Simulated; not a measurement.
**BaTiO3 (Pm-3m): following an unstable mode**

Which phase does BaTiO3 (Pm-3m) fall into along its unstable mode, and how much energy does it gain?

Method: DFT PBEsol, scalar-relativistic, plane waves, PAW.

### Step 1. Set-up

The structure is cubic, space group Pm-3m (No. 221). The conventional cell has a = 3.970 Å, b = 3.970 Å, c = 3.970 Å, α = 90.00°, β = 90.00°, γ = 90.00°. Nearest to Ba lie 12 O at 2.81 Å. Ti has 6 O at 1.98 Å nearest. Nearest to O lie 2 Ti at 1.98 Å and 4 Ba at 2.81 Å. Farther neighbours and most contacts between anions are not listed.

### Step 2. Modes at Γ

The cell comes from relaxations at this level that are not shown. The zone centre is the only wavevector solved here; it holds the modes that light can see, as far as symmetry allows. The response to a homogeneous field gives the Born charges and the dielectric tensor, and its change with displacement the Raman tensors.

input.yaml reads:

```yaml
crystal:
  lattice:
    - [3.9698861529, 0.0, 0.0]
    - [0.0, 3.9698861529, 0.0]
    - [0.0, 0.0, 3.9698861529]
  atoms:
    - { symbol: Ba, position: [0.5, 0.5, 0.5] }
    - { symbol: Ti, position: [0.0, 0.0, 0.0] }
    - { symbol: O, position: [0.5, 0.0, 0.0] }
    - { symbol: O, position: [0.0, 0.5, 0.0] }
    - { symbol: O, position: [0.0, 0.0, 0.5] }
kpoints:
  mp_grid: { grid: [8, 8, 8] }
hamiltonian:
  xc: pbesol
scf:
  occupations: { method: fixed }
output:
  eigenvalues: true
phonons:
  method: dfpt
  dielectric: true
  rigid_motions: translations
  raman: true
```

Command:

```sh
$ dft run input.yaml --threads 4 --pin off --max-ram 7168MiB --backend cpu --events-out ev --progress --plain --runs-dir out
```

Numbers of over 12 decimals in the logs are rounded to 6 here.

Log:

```text
Engine: dft, aarch64-unknown-linux-gnu
Pseudopotentials: kind: paw
Pseudopotential: Ba, paw, valence charge 10, recommended cutoff 420 eV (normal), Ba.paw
Pseudopotential: Ti, paw, valence charge 12, recommended cutoff 420 eV (normal), Ti.paw
Pseudopotential: O, paw, valence charge 6, recommended cutoff 420 eV (normal), O.paw
Functional definition: PBEsol
  exchange = pbesol_x
  correlation = pbesol_c
Crystal: 5 atoms, lattice volume = 62.565 Å³
Basis set: ecut = 420 eV, 1237 PW (Γ), exchange–correlation on 54×54×54 points (8 copies of the dense FFT grid, shifted against one another)
Bands: 25, of which v1, the nominal top of the filled ones, is band 20 counted from 1 (19 counted from 0)
Symmetry: 48 space group operations
k-points: 170 of 512 (irreducible under 2 space group operations, time reversal used)
Non-local potential: Ba, projectors of the file, l = 0: 3, l = 1: 2, l = 2: 2, l = 3: 2
Non-local potential: Ti, projectors of the file, l = 0: 3, l = 1: 2, l = 2: 3, l = 3: 1
Non-local potential: O, projectors of the file, l = 0: 2, l = 1: 2, l = 2: 1
PAW form: soft (Blöchl's): semilocal exchange-correlation on the pseudo side does not see the compensation charge
PAW frozen core: Ba, regenerated for the run's functional, and the local potential with it (the file was generated under x = pbe(κ = 0.804, μ = 0.219515), c = pbe(β = 0.066725))
PAW frozen core: Ti, regenerated for the run's functional, and the local potential with it (the file was generated under x = pbe(κ = 0.804, μ = 0.219515), c = pbe(β = 0.066725))
PAW frozen core: O, regenerated for the run's functional, and the local potential with it (the file was generated under x = pbe(κ = 0.804, μ = 0.219515), c = pbe(β = 0.066725))
PAW one-centre angular grid: Ba, 194 points (default); XC on 64 Gauss nodes
PAW one-centre angular grid: Ti, 590 points (default); XC on 64 Gauss nodes
PAW one-centre angular grid: O, 110 points (default); XC on 64 Gauss nodes
Initial density: superposition of atomic densities (neutral atoms: chi_scale 0, normalization atom), corrected by the library's trained network
Initial wavefunctions: pseudopotential atomic-orbital guess
Functional: x = pbesol(κ = 0.804, μ = 0.123457), c = pbesol(β = 0.046)
SCF iter   1: F=—  HF=-10027.496022 eV  |F-HF|=—  |Δ(HF+E_count)|=         —  Δρ=1.69e-2  dr2=1.54e-1  ethr=1.77e-3  ⟨swp⟩=4.4  Hψ=17932  notcnv=0  defer=358
preconditioner: auto → Resta (q_TF=auto, 2.532 Å⁻¹)  ε∞=5.9  [insulator: Δε(μ)=1.625 eV  Ē_g=11.949 eV  n_scr=18 (ndim 8)  ℏωp=26.6 eV  f_vac=0.000  ε∞_Penn≈5.9]
SCF iter   2: F=—  HF=-10027.469962 eV  |F-HF|=—  |Δ(HF+E_count)|=   2.61e-2  Δρ=8.14e-3  dr2=4.05e-2  ethr=3.84e-4  ⟨swp⟩=2.0  Hψ=7709  notcnv=0  defer=389
SCF iter   3: F=—  HF=-10027.462768 eV  |F-HF|=—  |Δ(HF+E_count)|=   7.19e-3  Δρ=1.93e-3  dr2=2.02e-3  ethr=1.01e-4  ⟨swp⟩=2.7  Hψ=6219  notcnv=0  defer=436
SCF iter   4: F=—  HF=-10027.462483 eV  |F-HF|=—  |Δ(HF+E_count)|=   2.85e-4  Δρ=6.33e-4  dr2=1.69e-4  ethr=5.05e-6  ⟨swp⟩=2.1  Hψ=7817  notcnv=0  defer=486
SCF iter   5: F=—  HF=-10027.462517 eV  |F-HF|=—  |Δ(HF+E_count)|=   3.42e-5  Δρ=1.35e-4  dr2=1.26e-5  ethr=4.22e-7  ⟨swp⟩=2.5  Hψ=6853  notcnv=0  defer=491
SCF iter   6: F=—  HF=-10027.462518 eV  |F-HF|=—  |Δ(HF+E_count)|=   8.96e-7  Δρ=4.57e-5  dr2=1.33e-6  ethr=3.16e-8  ⟨swp⟩=2.0  Hψ=6941  notcnv=0  defer=171
SCF iter   7: F=—  HF=-10027.462518 eV  |F-HF|=—  |Δ(HF+E_count)|=   2.05e-7  Δρ=7.47e-6  dr2=3.08e-8  ethr=3.34e-9  ⟨swp⟩=2.1  Hψ=6557  notcnv=0  defer=170
SCF iter   8: F=—  HF=-10027.462518 eV  |F-HF|=—  |Δ(HF+E_count)|=   7.47e-9  Δρ=8.90e-7  dr2=4.95e-10  ethr=7.71e-11  ⟨swp⟩=2.0  Hψ=7057  notcnv=0  defer=170
SCF iter   9: F=-10027.462518 eV  HF=-10027.462518 eV  |F-HF|=3.64e-12  |Δ(HF+E_count)|=  1.71e-10  Δρ=1.43e-7  dr2=1.26e-11  ethr=1.00e-12  ⟨swp⟩=12.5  Hψ=30235  notcnv=0
SCF 1 converged in 9 iterations: F = -10027.462518 eV  dr2 = 1.26e-11
  greatest PAW one-centre occupation: 0.999 electrons in one spin orbital (limit 2), on the Ti atom at site 1 (counted from 0), in its partial waves of l = 0
DFPT response loops at Γ: preconditioner auto → none (the input reference at scf.mixing.eps_inf says where Resta's filter doesn't serve); β = 0.50; Broyden in place of MSR1
── the response to a field inside a basis, on 8×8×8 k-points: an SCF that follows is theirs, and a resumed run solves both again ──
Bands: 21, of which v1, the nominal top of the filled ones, is band 20 counted from 1 (19 counted from 0)
k-points: 20
Initial density: handed on by an earlier stage of this run
Initial wavefunctions: pseudopotential atomic-orbital guess (no wavefunctions were taken with the density)
Eigensolver: Dense (20 Hₖ)
SCF iter   1: F=—  HF=-10027.458643 eV  |F-HF|=—  |Δ(HF+E_count)|=         —  Δρ=4.90e-4  dr2=2.95e-5  ethr=1.00e-1
preconditioner: auto → Resta (q_TF=auto, 2.532 Å⁻¹)  ε∞=7.3  [insulator: Δε(μ)=1.974 eV  Ē_g=10.600 eV  n_scr=18 (ndim 8)  ℏωp=26.6 eV  f_vac=0.000  ε∞_Penn≈7.3]
SCF iter   2: F=—  HF=-10027.458641 eV  |F-HF|=—  |Δ(HF+E_count)|=   1.89e-6  Δρ=2.22e-4  dr2=1.36e-5  ethr=7.36e-8
SCF iter   3: F=—  HF=-10027.458641 eV  |F-HF|=—  |Δ(HF+E_count)|=   1.36e-7  Δρ=1.22e-4  dr2=2.79e-6  ethr=3.39e-8
SCF iter   4: F=—  HF=-10027.458641 eV  |F-HF|=—  |Δ(HF+E_count)|=   4.71e-8  Δρ=2.10e-5  dr2=1.55e-7  ethr=6.97e-9
SCF iter   5: F=—  HF=-10027.458641 eV  |F-HF|=—  |Δ(HF+E_count)|=   1.52e-8  Δρ=3.46e-6  dr2=1.22e-8  ethr=3.88e-10
SCF iter   6: F=—  HF=-10027.458641 eV  |F-HF|=—  |Δ(HF+E_count)|=   2.28e-9  Δρ=8.82e-7  dr2=5.17e-10  ethr=3.04e-11
SCF iter   7: F=-10027.458641 eV  HF=-10027.458641 eV  |F-HF|=1.09e-11  |Δ(HF+E_count)|=  1.82e-11  Δρ=1.73e-7  dr2=2.27e-11  ethr=1.29e-12
SCF 1 converged in 7 iterations: F = -10027.458641 eV  dr2 = 2.27e-11
DFPT response loops at Γ: mixed as the last ones told, above
DFPT response loops at Γ: mixed as the last ones told, above
SCF converged after 9 iterations
Free energy (F): -10027.462518 eV
Harris-Foulkes:  -10027.462518 eV  (|F-HF|=3.64e-12)
Internal energy: -10027.462518 eV  (E = F + TS)
E sigma→0 (E₀):  -10027.462518 eV
Fermi energy:    10.508798 eV
--- Per-component energies (eV) ---
  E_band       = -129.625273
  E_kinetic    = 969.250689
  E_local      = -2060.413132  (includes V_loc(G=0)·N_el)
  E_nonlocal   = 206.952582
  E_hartree    = 804.008039
  E_xc         = -486.768823
  E_vxc        = -543.795360  (∫ρ·V_xc dr)
  E_paw        = -6616.850928  (= ΣΔE_a)
  E_vpaw       = -309.643519  (= ΣTr[D̂ρ^β])
  E_aug_tail   = 0.007472  (compensation charges beyond the density's cutoff)
  E_ewald      = -2844.045097
  E_core_change = 0.396681  (= ΣΔE_core)
  E_smearing   = -0.000000  (= −TS)
  E_closure    = 0.000000  (closes the sum)
  Σ components = -10027.462518   (vs F -10027.462518, Δ=0.00e0)
--- Band table (eV; the first three rows and the last of 170) ---
  k-point 0: bands = [... 16 lower, 9.3388, 10.4315, 10.4315, 10.4315, 12.3251, 12.3251, 12.3251, 14.6886, ... 1 higher]
  k-point 1: bands = [... 16 lower, 9.1999, 10.0238, 10.3104, 10.3104, 12.3452, 12.6612, 12.6612, 14.6903, ... 1 higher]
  k-point 2: bands = [... 16 lower, 8.8989, 9.2940, 10.0853, 10.0853, 12.3947, 13.3406, 13.3406, 14.6931, ... 1 higher]
  k-point 169: bands = [... 16 lower, 8.1774, 10.5088, 10.5088, 10.5088, 14.8902, 14.8902, 14.8902, 17.3726, ... 1 higher]
--- Phonons (Γ-DFPT): 4 representative perturbations + reference, on 170 of 512 k-points (Σ response iterations 13) ---
  k mesh reduced under 2 symmetry operations, with k and −k counted as one. Each operation leaves every solved perturbation unchanged. A smaller set is not considered because the run solves the response to a homogeneous field
  ASR residual: 1.359e-4 → 0.000e0 eV/Å²; symmetrization residual: 2.064e-6 eV/Å²
  ASR residual per site (eV/Å²): 1.64e-5 2.14e-5 1.36e-4 1.36e-4 1.36e-4
  Γ frequencies (cm⁻¹): -187.88 -187.88 -187.88 0.00 0.00 0.00 172.61 172.61 172.61 280.80 280.80 280.80 467.19 467.19 467.19
  ε∞ (high-frequency dielectric tensor):
        6.727121     0.000000     0.000000
        0.000000     6.727121     0.000000
        0.000000     0.000000     6.727121
  softest optical mode at Γ: -187.88 cm⁻¹; the repairs (sum rule, projections) moved no ω² at Γ by more than (1.68 cm⁻¹)²
  Born effective charges Z* (e; rows j = field, columns β = displacement):
    site 0:
         2.77822    0.00000   -0.00000
         0.00000    2.77822    0.00000
        -0.00000    0.00000    2.77822
    site 1:
         7.34149    0.00000   -0.00000
         0.00000    7.34149    0.00000
        -0.00000    0.00000    7.34149
    site 2:
        -5.80473   -0.00000   -0.00000
         0.00000   -2.15749    0.00000
        -0.00000    0.00000   -2.15749
    site 3:
        -2.15749    0.00000    0.00000
         0.00000   -5.80473    0.00000
         0.00000    0.00000   -2.15749
    site 4:
        -2.15749   -0.00000    0.00000
        -0.00000   -2.15749    0.00000
         0.00000    0.00000   -5.80473
  Z* charge neutrality: 2.248e-4 e pre-enforcement
  solved inside a basis spanned on kpoints, on 8×8×8 k-points transformed towards the longest dipole: ε∞ is read to err by 1.9e-2, Z* by 2.4e-2 e (field_mesh: kpoints solves on kpoints); Z* is corrected for what the basis lacks
  Raman tensors (in the event stream and the table raman_tensors.tsv): an entry may err by 1.8e-3 Å², one of the second-order susceptibility by 7.6e-19 pm/V (basis, points and sum rule); their sum over the sites missed zero by 1.221e-20 Å² ahead of its enforcement
  optical modes at Γ without the LO–TO term, one row a degenerate level:
      ω (cm⁻¹)  modes    IR ((D/Å)²/amu)  static Raman (Å⁴/amu)  depolarisation
       -187.88      3           253.1055                 0.0000               —
        172.61      3             6.6931                 0.0000               —
        280.80      3             0.0000                 0.0000               —
        467.19      3             8.0623                 0.0000               —
  optical modes at Γ + LO–TO along q̂ = [1.0000, 0.0000, 0.0000]:
      ω (cm⁻¹)  modes    IR ((D/Å)²/amu)  static Raman (Å⁴/amu)  depolarisation
       -187.88      2           168.7370                 0.0000               —
        166.77      1             0.0661                 0.0000               —
        172.61      2             4.4621                 0.0000               —
        280.80      3             0.0000                 0.0000               —
        449.99      1             3.1482                 0.0000               —
        467.19      2             5.3749                 0.0000               —
        659.48      1            86.0727                 0.0000               —
  optical modes at Γ + LO–TO along q̂ = [0.0000, 1.0000, 0.0000]:
      ω (cm⁻¹)  modes    IR ((D/Å)²/amu)  static Raman (Å⁴/amu)  depolarisation
       -187.88      2           168.7370                 0.0000               —
        166.77      1             0.0661                 0.0000               —
        172.61      2             4.4621                 0.0000               —
        280.80      3             0.0000                 0.0000               —
        449.99      1             3.1482                 0.0000               —
        467.19      2             5.3749                 0.0000               —
        659.48      1            86.0727                 0.0000               —
  optical modes at Γ + LO–TO along q̂ = [0.0000, 0.0000, 1.0000]:
      ω (cm⁻¹)  modes    IR ((D/Å)²/amu)  static Raman (Å⁴/amu)  depolarisation
       -187.88      2           168.7370                 0.0000               —
        166.77      1             0.0661                 0.0000               —
        172.61      2             4.4621                 0.0000               —
        280.80      3             0.0000                 0.0000               —
        449.99      1             3.1482                 0.0000               —
        467.19      2             5.3749                 0.0000               —
        659.48      1            86.0727                 0.0000               —
```

Elapsed: 4.2 min, on 4 threads of Arm Neoverse N1, shared host; peak memory 1.4 GiB; 14 min of CPU time.

Reading the cycles: dr2 is the Hartree energy of the density residual (eV), the measure of convergence; HF is the Harris–Foulkes estimate of the energy, which meets the free energy F at convergence.

Numbers from this step:

| Quantity | Value |
| --- | --- |
| gap on the k-mesh | 1.816 eV |
| volume per atom | 12.51 Å³ |
| sum-rule residual before enforcement | 1.36e-4 eV/Å² |
| miss of the charge sum rule | 2.25e-4 e |
| estimated error of the dielectric tensor | 0.01883 |
| estimated error of the Born charges | 0.02384 e |
| point group | m-3m |
| highest optical mode at the zone centre (no LO-TO term) | 467.2 cm⁻¹ |
| lowest optical zone-centre mode | -187.9 cm⁻¹ |
| mean high-frequency dielectric constant | 6.727 |
| largest Born charge (third of the trace) | 7.341 e |
| top of the zone-centre spectrum with the field | 659.5 cm⁻¹ |

Without the LO-TO term. Patterns of degenerate modes are one choice out of their space. Modes at Γ, with each element's share of the kinetic energy (negative means imaginary):

```csv
mode,frequency (cm⁻¹),symmetry,Ba %,Ti %,O %
1,-187.9,T1u,0,46,54
2,-187.9,T1u,0,46,54
3,-187.9,T1u,0,46,54
4,0.0,acoustic,59,21,21
5,0.0,acoustic,59,21,21
6,0.0,acoustic,59,21,21
7,172.6,T1u,41,31,28
8,172.6,T1u,41,31,28
9,172.6,T1u,41,31,28
10,280.8,T2u,0,0,100
11,280.8,T2u,0,0,100
12,280.8,T2u,0,0,100
13,467.2,T1u,0,3,97
14,467.2,T1u,0,3,97
15,467.2,T1u,0,3,97
```

Displacements in mode 1 (-187.9 cm⁻¹), the largest set to 1:
```
Ba1  0.00  0.01  0.01
Ti2 -0.01  0.39  0.67
O3   0.02 -0.32 -0.54
O4   0.01 -0.59 -0.54
O5   0.01 -0.32 -1.00
```

Displacements in mode 15 (467.2 cm⁻¹), the largest set to 1:
```
Ba1  0.00 -0.01  0.00
Ti2  0.00  0.14 -0.08
O3   0.00 -0.67  0.37
O4   0.00  1.00  0.37
O5   0.00 -0.67 -0.55
```

Before it was imposed, the acoustic sum rule was missed by 1.4e-4 eV/Å² and the charge sum rule by 2.2e-4 e. Small misses are needed for a sound result but don't prove that mesh and cutoff are converged. The lowest optical mode is imaginary, 187.9i cm⁻¹, so the energy falls along it.

### Step 3. The mode frozen in, largest atomic shift 0 Å

The mode followed lies at Γ with frequency 187.9i cm⁻¹ and is 3-fold degenerate, the softest among the wavevectors solved. At small amplitude the distorted cell has space group no. 38 by a symmetry search on the positions. The undistorted cell that holds it gives the zero of energy on the same k mesh.

input.yaml: that of step 2 with these lines changed.

```diff
@@ -16,9 +16,6 @@
 scf:
-  occupations: { method: fixed }
+  occupations: { method: gaussian, width: 0.02 }
 output:
+  forces: true
+  stress: true
   eigenvalues: true
-phonons:
-  method: dfpt
-  dielectric: true
-  rigid_motions: translations
-  raman: true
```

Log:

```text
[...]
Crystal: 5 atoms, lattice volume = 62.565 Å³
Basis set: ecut = 420 eV, 1237 PW (Γ), exchange–correlation on 54×54×54 points (8 copies of the dense FFT grid, shifted against one another)
Bands: 25, of which v1, the nominal top of the filled ones, is band 20 counted from 1 (19 counted from 0)
Symmetry: 48 space group operations
[...]
k-points: 35 of 512
[...]
k-point 0: bands = [... 16 lower, 9.3389, 10.4315, 10.4315, 10.4315, 12.3252, 12.3252, 12.3252, 14.6887, ... 1 higher]
  k-point 1: bands = [... 16 lower, 9.2000, 10.0238, 10.3104, 10.3104, 12.3453, 12.6613, 12.6613, 14.6904, ... 1 higher]
  k-point 2: bands = [... 16 lower, 8.8990, 9.2940, 10.0854, 10.0854, 12.3948, 13.3407, 13.3407, 14.6932, ... 1 higher]
  k-point 34: bands = [... 16 lower, 8.1775, 10.5088, 10.5088, 10.5088, 14.8903, 14.8903, 14.8903, 17.3726, ... 1 higher]
[key lines of the parts left out:]
SCF converged after 6 iterations
Free energy (F): -10027.462518 eV
Fermi energy:    11.417036 eV
P = ⅓ Tr σ = -0.0078 GPa (-0.078 kbar)
```

Run time: 5.1 s. Hardware: 4 threads; peak memory 0.39 GiB.

This step gave:

- pressure: -0.007837 GPa
- energy from the undistorted cell: 0 meV/atom

At this level the gap is 1.82 eV on the k-mesh of the self-consistent run, which can miss the band edges.

### Step 4. The mode frozen in, largest atomic shift 0.08 Å

The atoms are moved along the unstable eigenvector, the largest shift by 0.08 Å, with the cell fixed.

input.yaml, the sections that differ from step 3:

```yaml
crystal:
  lattice:
    - [3.9698861529, 0.0, 0.0]
    - [0.0, 3.9698861529, 0.0]
    - [0.0, 0.0, 3.9698861529]
  atoms:
    - { symbol: Ba, position: [0.5, 0.5001706, 0.5001706] }
    - { symbol: Ti, position: [0.0, 0.0118283595, 0.0118283595] }
    - { symbol: O, position: [0.5, -0.009555608, -0.009555608] }
    - { symbol: O, position: [0.0, 0.482257908, -0.009555608] }
    - { symbol: O, position: [0.0, -0.009555608, 0.482257908] }
# kpoints, hamiltonian, scf, output: as in step 3
```

Log:

```text
[...]
Crystal: 5 atoms, lattice volume = 62.565 Å³
Basis set: ecut = 420 eV, 1237 PW (Γ), exchange–correlation on 54×54×54 points (8 copies of the dense FFT grid, shifted against one another)
Bands: 25, of which v1, the nominal top of the filled ones, is band 20 counted from 1 (19 counted from 0)
Symmetry: 4 space group operations
[...]
k-points: 105 of 512 (time reversal used)
[...]
--- Band table (eV; the first three rows and the last of 105) ---
  k-point 0: bands = [... 16 lower, 9.3179, 10.2013, 10.2077, 10.2731, 12.5843, 12.6847, 12.8052, 14.9293]
  k-point 1: bands = [... 16 lower, 9.2116, 9.8949, 10.1143, 10.2014, 12.6430, 12.9358, 13.0179, 14.9529]
  k-point 2: bands = [... 16 lower, 8.9388, 9.3005, 9.9242, 10.0139, 12.6922, 13.5544, 13.5760, 14.9549]
  k-point 104: bands = [... 16 lower, 8.2018, 10.4238, 10.4923, 10.5056, 14.9662, 15.0286, 15.0491, 17.2390]
[key lines of the parts left out:]
SCF converged after 6 iterations
Free energy (F): -10027.474087 eV
Fermi energy:    11.544932 eV
P = ⅓ Tr σ = 1.7813 GPa (17.813 kbar)
```

Run time: 17 s. Hardware: 4 threads; peak memory 0.49 GiB.

This step gave:

| Quantity | Value |
| --- | --- |
| pressure | 1.781 GPa |
| gap on the k-mesh | 2.079 eV |
| energy from the undistorted cell | -2.314 meV/atom |

The energy, extrapolated to zero smearing, is -2.31 meV/atom against the undistorted cell.

The run ends at a pressure of 1.78 GPa, with forces up to 0.12 eV/Å.

### Step 5. Energy along the mode, all amplitudes (two of the runs are shown above)

An imaginary frequency means negative curvature, so the energy should fall and then rise again as anharmonic terms take over.

This step gave:

```yaml
depth_at_the_lowest_point_sampled: 2.314 meV/atom
largest_atomic_shift_at_that_point: 0.08 Å
```

Energy from the parent against largest atomic shift:

```csv
largest atomic shift (Å),energy from the parent (meV/atom)
0.0000,0
0.0400,-1.25
0.0800,-2.31
0.1400,12.2
```

Displacement at unit largest shift by atom:

```csv
atom,x (Å),y (Å),z (Å),size
Ba1,0.000,0.008,0.008,0.011
Ti2,0.000,0.587,0.587,0.830
O3,0.000,-0.474,-0.474,0.670
O4,0.000,-0.880,-0.474,1.000
O5,0.000,-0.474,-0.880,1.000
```

The lowest of the steps tried is at 0.08 Å, 2.31 meV/atom below the parent; the bottom of the well need not coincide with a step.

(Continued in part 2 of 3.)

[Logs are printed without paths, hosts, clocks, repeated set-up lines and the standing remarks that a program may print on its own settings, such as how far it seeks lower states.]

[Hosts, paths, dates, database ids (printed as entryN), source tags and the programs' standing remarks are cut or masked in the printed files.]
